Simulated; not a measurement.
Records of electronic-structure calculations.

```
! title: Pd (Fm-3m, 1 atom in the cell): phonons and vibrational spectra
! method: DFT PBE, scalar-relativistic, plane waves, PAW
! program: unnamed code
! settings of one run: cutoff 420 eV, 20×20×20 k-mesh, 4×4×4 q-mesh, Methfessel-Paxton occupations, smearing width 0.2 eV
! cost: 2 runs, 2.5 min in all on 4 threads of Arm Neoverse V2, shared host (the runs of this entry)
! notes: Some magnetic starts kept moments in single points, but the one carried on lost them, and the others were not relaxed, so the runs shown are non-magnetic; if the real compound is magnetic, its cell and modes can differ much. With no gap, or one that is small against the smearing, the frequencies hang on the k mesh and the smearing, most of all near Kohn anomalies. These are harmonic frequencies at zero temperature: anharmonic shifts, linewidths and thermal expansion are left out.
! space group (within 0.01 Å): Fm-3m
! volume per atom: 15.3 Å³
! electronic character: no gap on this mesh
! lowest mode on the q mesh (acoustic modes at Γ apart): 64.1 cm⁻¹
! highest frequency on the path or at a solved wavevector: 216 cm⁻¹
! zero-point energy per atom: 25.6 meV
! heat capacity at 300 K: 24.0 J/(mol atoms K)
! vibrational entropy at 300 K: 37.3 J/(mol atoms K)
! Debye temperature (second moment): 268 K
! imaginary modes on the 4×4×4 q mesh: none
CELL_PARAMETERS angstrom
0.00000 1.97107 1.97107
1.97107 0.00000 1.97107
1.97107 1.97107 0.00000
ATOMIC_POSITIONS crystal
Pd 0.00000 0.00000 0.00000
```

[Logs are printed without paths, hosts, clocks, repeated set-up lines and the standing remarks that a program may print on its own settings, such as how far it seeks lower states.]

[Hosts, paths, dates, database ids (printed as entryN), source tags and the programs' standing remarks are cut or masked in the printed files.]
